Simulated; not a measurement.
**LaNbO4 (I4_1/a):H_i (+1), local modes and isotope shifts**

Which modes are local to H_i in LaNbO4 (I4_1/a), and how do they shift with mass?

Main program and level: unnamed code; plane-wave PAW DFT, LDA; finite-displacement force constants among the atoms nearest to a defect, the others at rest.

**1. The starting structure**

The cell holds 97 atoms: 16 La, 16 Nb, 64 O and 1 H. Its edges and angles: a = 10.654 Å, b = 10.654 Å, c = 11.315 Å, α = 90.0°, β = 90.0°, γ = 90.0°. It derives from LaNbO4 (space group I4_1/a). Nearest the centre at fractional (0.750, 0.750, 0.785): H97 at 0.90 Å, O84 at 1.77 Å, O85 at 1.92 Å, O87 at 2.10 Å, O82 at 2.14 Å, O96 at 2.35 Å, O89 at 2.37 Å, Nb78 at 2.58 Å. The cell carries charge +1.

The cell's shortest repeat is 10.7 Å.

**2. Vibrational modes, charge +1**

Forces under small displacements give the force constants. A mode that lives on the defect needs only the atoms around it, at up to six displacements each.

The 5 atoms nearest to the defect's light atom are displaced in turn, the others stay at rest.

File phon.qp1/input.yaml:

```yaml
crystal:
  lattice:
    - [10.65365159, 0.0, 0.0]
    - [0.0, 10.65365159, 0.0]
    - [0.0, 0.0, 11.31488609]
  atoms:
    - { symbol: La, position: [-0.0010470241, -0.00221429285, 0.00293367663] }
    - { symbol: La, position: [0.24919994081, 0.25031510041, 0.50061360872] }
[... 22 atom lines left out ...]
    - { symbol: La, position: [0.00179030729, 0.49554022365, 0.0015064875] }
[... 5 atom lines left out ...]
    - { symbol: Nb, position: [0.01852554627, 0.73736699669, 0.7630209672] }
[... 4 atom lines left out ...]
    - { symbol: O, position: [0.37941209092, 0.83744254611, 0.65884629975] }
    - { symbol: O, position: [0.12627442665, 0.66103439691, 0.66000696066] }
[... 1 atom line left out ...]
    - { symbol: O, position: [0.15409210215, 0.64103699784, 0.89632475818] }
[... 1 atom line left out ...]
    - { symbol: O, position: [0.08648129603, 0.87144925321, 0.84345887619] }
[... 2 atom lines left out ...]
    - { symbol: O, position: [0.39262164064, 0.59045101666, 0.59314608023] }
    - { symbol: O, position: [0.1053809884, 0.90527214865, 0.59820535676] }
[... 2 atom lines left out ...]
    - { symbol: O, position: [0.41431625913, 0.63955734507, 0.83876534458] }
    - { symbol: La, position: [0.49657573589, 0.00494452555, 0.00210646965] }
[... 2 atom lines left out ...]
    - { symbol: La, position: [0.74650145662, 0.00546056943, 0.75480922792] }
[... 5 atom lines left out ...]
    - { symbol: O, position: [0.83637348038, 0.36277066383, 0.91431664603] }
[... 4 atom lines left out ...]
    - { symbol: O, position: [0.66195803388, 0.13804173085, 0.91375209164] }
[... 1 atom line left out ...]
    - { symbol: O, position: [0.58148720841, 0.37705891983, 0.83704889423] }
[... 2 atom lines left out ...]
    - { symbol: O, position: [0.87518437751, 0.06838701193, 0.5850836539] }
    - { symbol: O, position: [0.62414293924, 0.41801921614, 0.58542866018] }
[... 2 atom lines left out ...]
    - { symbol: O, position: [0.91622774491, 0.12219957706, 0.83968843547] }
    - { symbol: La, position: [0.50036521979, 0.50671202788, -0.00018787213] }
    - { symbol: La, position: [0.74895012234, 0.74545946291, 0.49211316874] }
[... 1 atom line left out ...]
    - { symbol: La, position: [0.75312504229, 0.49330699926, 0.75062709946] }
[... 1 atom line left out ...]
    - { symbol: Nb, position: [0.74886821144, 0.7497757084, 0.01236251899] }
    - { symbol: Nb, position: [0.5023567574, 0.75354872953, 0.7456224519] }
[... 2 atom lines left out ...]
    - { symbol: O, position: [0.82893007108, 0.86744213688, 0.91858276673] }
    - { symbol: O, position: [0.632836544, 0.59512661104, 0.15805904225] }
    - { symbol: O, position: [0.86311051908, 0.80971835484, 0.68472385082] }
    - { symbol: O, position: [0.63934555842, 0.67454954939, 0.67110828189] }
[... 1 atom line left out ...]
    - { symbol: O, position: [0.66975189332, 0.63450662635, 0.91480335424] }
[... 1 atom line left out ...]
    - { symbol: O, position: [0.57622970018, 0.87783497149, 0.83560304524] }
[... 1 atom line left out ...]
    - { symbol: O, position: [0.62622334332, 0.84318935757, 0.09308581095] }
    - { symbol: O, position: [0.88060152057, 0.57572667456, 0.58285274903] }
    - { symbol: O, position: [0.62020712714, 0.9146837215, 0.58805907681] }
    - { symbol: O, position: [0.87307777492, 0.65819842188, 0.09198047452] }
[... 1 atom line left out ...]
    - { symbol: O, position: [0.91926104783, 0.61969371795, 0.83708032988] }
    - { symbol: H, position: [0.79225746435, 0.75824933002, 0.71643499978] }
  host:
    repeats: [2, 2, 1]
    atoms:
      - { symbol: La, position: [0.0, 0.0, 0.0] }
      - { symbol: La, position: [0.5, 0.5, 0.5] }
      # ... 22 more atoms of the perfect host
total_charge: 1
basis:
  ecutwfc: 420
  xc_grid: 2
hamiltonian:
  xc: lda
kpoints:
  mp_grid: { grid: [1, 1, 1] }
scf:
  occupations: { method: fermi_dirac, width: 0.01 }
  max_iter: 60
output: {}
checkpoint:
  read: "../qp1.relax_smeared.run"
  write: "../phon.qp1.run"
  compress: false
  write_wavefunctions: false
  write_every: 100000
phonons:
  supercell: [1, 1, 1]
  displaced_sites: [30, 83, 84, 95, 96]
```

Run with:

```
$ dft run input.yaml --threads 4 --pin off --max-ram 7536MiB --backend cpu --events-out ev --progress --plain --runs-dir out
```

Numbers of over 12 decimals in the logs are rounded to 6 here.

What it wrote:

```text
[... repeated set-up lines and file paths are left out, and long positions are rounded to six places ...]
Engine: dft, x86_64-unknown-linux-gnu
Pseudopotentials: kind: paw
Pseudopotential: La, paw, valence charge 11, recommended cutoff 420 eV (normal), La.paw
Pseudopotential: Nb, paw, valence charge 13, recommended cutoff 420 eV (normal), Nb.paw
Pseudopotential: O, paw, valence charge 6, recommended cutoff 420 eV (normal), O.paw
Pseudopotential: H, paw, valence charge 1, recommended cutoff 420 eV (normal), H.paw
Functional definition: SPW92
  exchange = slater_x
  correlation = pw_c
Crystal: 97 atoms, lattice volume = 1284.243 Å³
Basis set: ecut = 420 eV, 25065 PW (Γ), exchange–correlation on 144×144×160 points (8 copies of the dense FFT grid, shifted against one another)
Bands: 481, of which v1, the nominal top of the filled ones, is band 384 counted from 1 (383 counted from 0)
Symmetry: 1 space group operations
k-points: 1
Non-local potential: La, projectors of the file, l = 0: 3, l = 1: 2, l = 2: 2, l = 3: 3
Non-local potential: Nb, projectors of the file, l = 0: 3, l = 1: 2, l = 2: 2, l = 3: 1
Non-local potential: O, projectors of the file, l = 0: 2, l = 1: 2, l = 2: 1
Non-local potential: H, projectors of the file, l = 0: 2, l = 1: 1
PAW form: soft (Blöchl's): semilocal exchange-correlation on the pseudo side does not see the compensation charge
PAW frozen core: La, regenerated for the run's functional, and the local potential with it (the file was generated under x = pbe(κ = 0.804, μ = 0.219515), c = pbe(β = 0.066725))
PAW frozen core: Nb, regenerated for the run's functional, and the local potential with it (the file was generated under x = pbe(κ = 0.804, μ = 0.219515), c = pbe(β = 0.066725))
PAW frozen core: O, regenerated for the run's functional, and the local potential with it (the file was generated under x = pbe(κ = 0.804, μ = 0.219515), c = pbe(β = 0.066725))
PAW one-centre angular grid: La, 590 points (default); XC on 64 Gauss nodes
PAW one-centre angular grid: Nb, 590 points (default); XC on 64 Gauss nodes
PAW one-centre angular grid: O, 110 points (default); XC on 64 Gauss nodes
PAW one-centre angular grid: H, 110 points (default); XC on 64 Gauss nodes
Initial density: read from a saved state, or passed on in memory by an earlier SCF of this step, an earlier step, the calling program or the single point that the run made first
Initial wavefunctions: those read from a saved state, or passed on in memory by an earlier step or the calling program
Functional: x = slater, c = lda
iter 1 solved again at ethr=4.13e-12 eV; its pass at ethr=3.10e-3 eV (dr2=3.17e-8 eV) is discarded
SCF iter   1: F=—  HF=-204009.414908 eV  |F-HF|=—  |Δ(HF+E_count)|=         —  Δρ=1.61e-6  dr2=3.16e-8  ethr=4.13e-12  ⟨swp⟩=4.0  Hψ=1353  notcnv=0
preconditioner: auto → Resta (q_TF=auto, 2.504 Å⁻¹)  ε∞=5.7  [insulator: Δε(μ)=3.786 eV  Ē_g=11.837 eV  σ=0.010 eV  W_gap=1.00  n_scr=356 (ndim 8)  ℏωp=25.5 eV  f_vac=0.021  D(μ)=0.00/eV (n_scr^D=0)  ε∞_Penn≈5.7]
SCF iter   2: F=—  HF=-204009.414908 eV  |F-HF|=—  |Δ(HF+E_count)|=   4.98e-9  Δρ=6.36e-7  dr2=6.28e-9  ethr=4.11e-12  ⟨swp⟩=3.0  Hψ=786  notcnv=0
SCF iter   3: F=—  HF=-204009.414908 eV  |F-HF|=—  |Δ(HF+E_count)|=  4.07e-10  Δρ=3.62e-7  dr2=2.54e-9  ethr=1.00e-12  ⟨swp⟩=2.0  Hψ=780  notcnv=0
SCF iter   4: F=—  HF=-204009.414908 eV  |F-HF|=—  |Δ(HF+E_count)|=  1.16e-10  Δρ=3.63e-7  dr2=1.70e-9  ethr=1.00e-12  ⟨swp⟩=2.0  Hψ=725  notcnv=0
SCF iter   5: F=—  HF=-204009.414908 eV  |F-HF|=—  |Δ(HF+E_count)|=  1.75e-10  Δρ=6.95e-8  dr2=6.90e-11  ethr=1.00e-12  ⟨swp⟩=2.0  Hψ=665  notcnv=0
SCF iter   6: F=-204009.414908 eV  HF=-204009.414908 eV  |F-HF|=0.00e0  |Δ(HF+E_count)|=  1.75e-10  Δρ=1.85e-8  dr2=4.95e-12  ethr=1.00e-12  ⟨swp⟩=4.0  Hψ=1557  notcnv=0
SCF 1 converged in 6 iterations: F = -204009.414908 eV  dr2 = 4.95e-12
[...]
SCF 7 converged in 5 iterations: F = -204009.414800 eV  dr2 = 5.57e-12
[...]
SCF 8 converged in 9 iterations: F = -204009.414860 eV  dr2 = 3.87e-12
[...]
SCF 9 converged in 4 iterations: F = -204009.414861 eV  dr2 = 2.52e-12
[...]
SCF 10 converged in 9 iterations: F = -204009.414872 eV  dr2 = 2.84e-12
[...]
SCF 11 converged in 4 iterations: F = -204009.414878 eV  dr2 = 1.05e-12
[...]
SCF 12 converged in 9 iterations: F = -204009.414869 eV  dr2 = 2.36e-12
[...]
SCF 13 converged in 4 iterations: F = -204009.414880 eV  dr2 = 1.08e-12
[...]
SCF 14 converged in 9 iterations: F = -204009.414853 eV  dr2 = 1.50e-12
[...]
SCF 27 converged in 4 iterations: F = -204009.414861 eV  dr2 = 2.44e-12
[...]
SCF 28 converged in 10 iterations: F = -204009.414859 eV  dr2 = 6.45e-13
[...]
SCF 29 converged in 4 iterations: F = -204009.414862 eV  dr2 = 3.34e-12
[...]
SCF 30 converged in 9 iterations: F = -204009.414871 eV  dr2 = 3.97e-12
[...]
SCF 31 converged in 4 iterations: F = -204009.414872 eV  dr2 = 1.24e-12
SCF converged after 6 iterations
Free energy (F): -204009.414908 eV
Harris-Foulkes:  -204009.414908 eV  (|F-HF|=0.00e0)
Internal energy: -204009.414908 eV  (E = F + TS)
E sigma→0 (E₀):  -204009.414908 eV
Fermi energy:    10.961692 eV
--- Per-component energies (eV) ---
  E_band       = -2654.356312
  E_kinetic    = 20602.199560
  E_local      = -42067.839916  (includes V_loc(G=0)·N_el)
  E_nonlocal   = 6725.041086
  E_hartree    = 14523.920260
  E_xc         = -9672.246243
  E_vxc        = -11762.367337  (∫ρ·V_xc dr)
  E_paw        = -140753.937042  (= ΣΔE_a)
  E_vpaw       = -5199.389110  (= ΣTr[D̂ρ^β])
  E_aug_tail   = 0.158943  (compensation charges beyond the density's cutoff)
  E_ewald      = -53384.889103
  E_core_change = 18.177546  (= ΣΔE_core)
  E_smearing   = -0.000000  (= −TS)
  E_closure    = 0.000000  (closes the sum)
  E_deformation_potential = 19.457752  (in the stress; not in F)
  Σ components = -204009.414908   (vs F -204009.414908, Δ=0.00e0)
--- Forces (eV/Å), atoms counted from 1 ---
  atom   1  La     0.00028533     0.00028395     0.00094050
  atom   2  La     0.00011545    -0.00032545     0.00123020
  [... 49 atoms left out ...]
  atom  52  La    -0.00013869     0.00289530     0.00098644
  [... 25 atoms left out ...]
  atom  78  Nb    -0.00064490     0.00125041     0.00189257
  atom  79  Nb    -0.00238905    -0.00105546    -0.00120452
  [... 2 atoms left out ...]
  atom  82  O     -0.00040529    -0.00133520     0.00011187
  [... 1 atom left out ...]
  atom  84  O     -0.00470004    -0.00385984     0.00199692
  atom  85  O     -0.00015781    -0.00118245    -0.00213718
  [... 1 atom left out ...]
  atom  87  O      0.00113843     0.00077951    -0.00070524
  [... 1 atom left out ...]
  atom  89  O      0.00100990     0.00174323     0.00046884
  [... 6 atoms left out ...]
  atom  96  O      0.00104100    -0.00056459    -0.00018216
  atom  97  H      0.00463400     0.00480491    -0.00245738
  max |Σ_I F_I| component: 2.48e-7 eV/Å
--- Band table (eV) ---
  k-point 0: bands = ["-45.1490", "-44.7588", "-44.7538", "-44.7428", [... 473 left out ...] "14.7628", "14.7654", "14.7725", "14.7826"]
--- Phonons: 30 displaced members + reference (amplitude 0.0025 Å, Σ member SCF iterations 202) ---
  symmetry images taken by strict's conditions (phonons.symmetry_images: auto; settled by no image being taken that strict refuses)
  force constants formed among 5 of 97 sites (Nb 30, O 83, O 84, O 95, H 96); the other 92 at rest. The modes move the named sites alone.
  the frequencies, the zero-point energy and the sums are of the block with the acoustic sum rule laid on its rows. Row sums over every site: 2.3e-4 eV/Å² at the most
  transpose residual: 3.1e-4 eV/Å²
  largest component of a force at the reference: 4.8e-3 eV/Å on a named site, 3.7e-3 eV/Å on a site at rest
  frequencies among the named sites at Γ of the cell (cm⁻¹): 145.87 232.80 237.12 244.75 314.85 334.49 380.67 386.73 412.14 516.01 619.43 729.45 806.10 973.20 3236.11
  unstable modes among the named sites: 0
  frequencies as built, with no sum rule (cm⁻¹): 145.87 232.80 237.12 244.75 314.85 334.49 380.67 386.73 412.15 516.01 619.43 729.45 806.12 973.20 3236.11
  zero-point energy: 0.593247 eV/cell   skipped modes (ω ≤ 0): 0
  not written: the harmonic force-constant file, the file of eigenvectors (these modes' are written with the force constants), the density of states and the dispersion, which are of every site
```

The job ended after 3.6 min (4 threads of Intel Xeon 6975P-C (Granite Rapids), shared host; peak memory 2.1 GiB).

Frequencies (cm⁻¹): 146, 233, 237, 245, 315, 334, 381, 387, 412, 516, 619, 729, 806, 973, 3236.

The highest modes, neighbours within 0.3 cm⁻¹ together, with the atoms that hold the largest share of the mass-weighted motion:

| mode (cm⁻¹) | modes | mostly on | share |
| --- | --- | --- | --- |
| 3236 | 1 | H97 | 0.94 |
| 973 | 1 | H97 | 0.96 |
| 806 | 1 | H97 | 0.87 |
| 729 | 1 | O96 | 0.86 |
| 619 | 1 | O85 | 0.91 |
| 516 | 1 | O84 | 0.82 |
| 412 | 1 | O96 | 0.81 |
| 387 | 1 | O85 | 0.91 |
| 381 | 1 | Nb31 | 0.73 |
| 334 | 1 | O84 | 0.75 |
| 315 | 1 | 3 O atoms | 0.56 |
| 245 | 1 | 3 O atoms | 0.61 |

Displacements in the mode at 3236 cm⁻¹, the longest set to 1:

| atom | x | y | z |
| --- | --- | --- | --- |
| H97 | -0.73 | -0.55 | 0.39 |
| O84 | 0.05 | 0.03 | -0.02 |

The same force constants with one atom's mass changed (harmonic; one of equivalent atoms and modes; a selection: the three modes with most weight on each atom were tried, and rows pass where the shift fits the atom's share). 0.113 u is the muon, whose zero-point motion makes the harmonic value poor.

| atom | mass (u) | new mass (u) | mode (cm⁻¹) | with the new mass (cm⁻¹) | old over new |
| --- | --- | --- | --- | --- | --- |
| H97 | 1.008 | 0.113 | 3236 | 9396 | 0.344 |
| H97 | 1.008 | 0.113 | 973 | 2860 | 0.340 |
| H97 | 1.008 | 2.014 | 3236 | 2356 | 1.374 |
| H97 | 1.008 | 2.014 | 973 | 706 | 1.377 |
| H97 | 1.008 | 2.014 | 806 | 659 | 1.223 |
| H97 | 1.008 | 3.016 | 3236 | 1978 | 1.636 |
| H97 | 1.008 | 3.016 | 973 | 608 | 1.601 |
| O85 | 15.999 | 17.999 | 619 | 587 | 1.055 |
| O84 | 15.999 | 17.999 | 516 | 492 | 1.049 |
| O85 | 15.999 | 17.999 | 387 | 366 | 1.056 |
| O84 | 15.999 | 17.999 | 334 | 321 | 1.041 |
| O84 | 15.999 | 17.999 | 315 | 306 | 1.031 |
| O85 | 15.999 | 17.999 | 237 | 224 | 1.056 |

**3. Summary of results**

| Quantity | Value |
| --- | --- |
| atoms displaced | 5 |
| highest modes | 3236, 973, 806, 729 cm⁻¹ |
| highest mode lies on | H97, share 0.94 |

The highest mode among the displaced atoms lies at 3236 cm⁻¹, with a share of 0.94 on H97. More than 3 % above the host's highest zone-centre mode (826 cm⁻¹, from a linear-response run of the host's unit cell, which may be at another functional or a lower cutoff, so it is good to some per cent) lie 3236 cm⁻¹ (H97), 973 cm⁻¹ (H97). A mode above the host's spectrum can't spread into the crystal, and holding atoms can only lower the highest mode, so that one is local unless the host has higher modes off the zone centre. In the relaxed cell the nearest neighbours of H97 are O84 at 1.00 Å, O85 at 1.93 Å and O96 at 2.42 Å. Deuterium moves the 3236 cm⁻¹ mode to 2356 cm⁻¹, a ratio of 1.374 against √2 = 1.414 for a hydrogen on a fixed wall. These values are harmonic: anharmonicity lowers a free stretch of hydrogen by some per cent, and for hydrogen in a short hydrogen bond or a bridge it is much larger. Limits: harmonic modes at zero temperature, the far atoms held, one cell of 97 atoms sampled at the zone centre, and LDA's own bond lengths, which move frequencies by a few per cent.

[Logs are printed without paths, hosts, clocks, repeated set-up lines and the standing remarks that a program may print on its own settings, such as how far it seeks lower states.]

[Hosts, paths, dates, database ids (printed as entryN), source tags and the programs' standing remarks are cut or masked in the printed files.]

[For some hosts the program warned that the k-mesh of the response run may be too coarse for force constants and the static dielectric constant; such warnings are not shown here.]
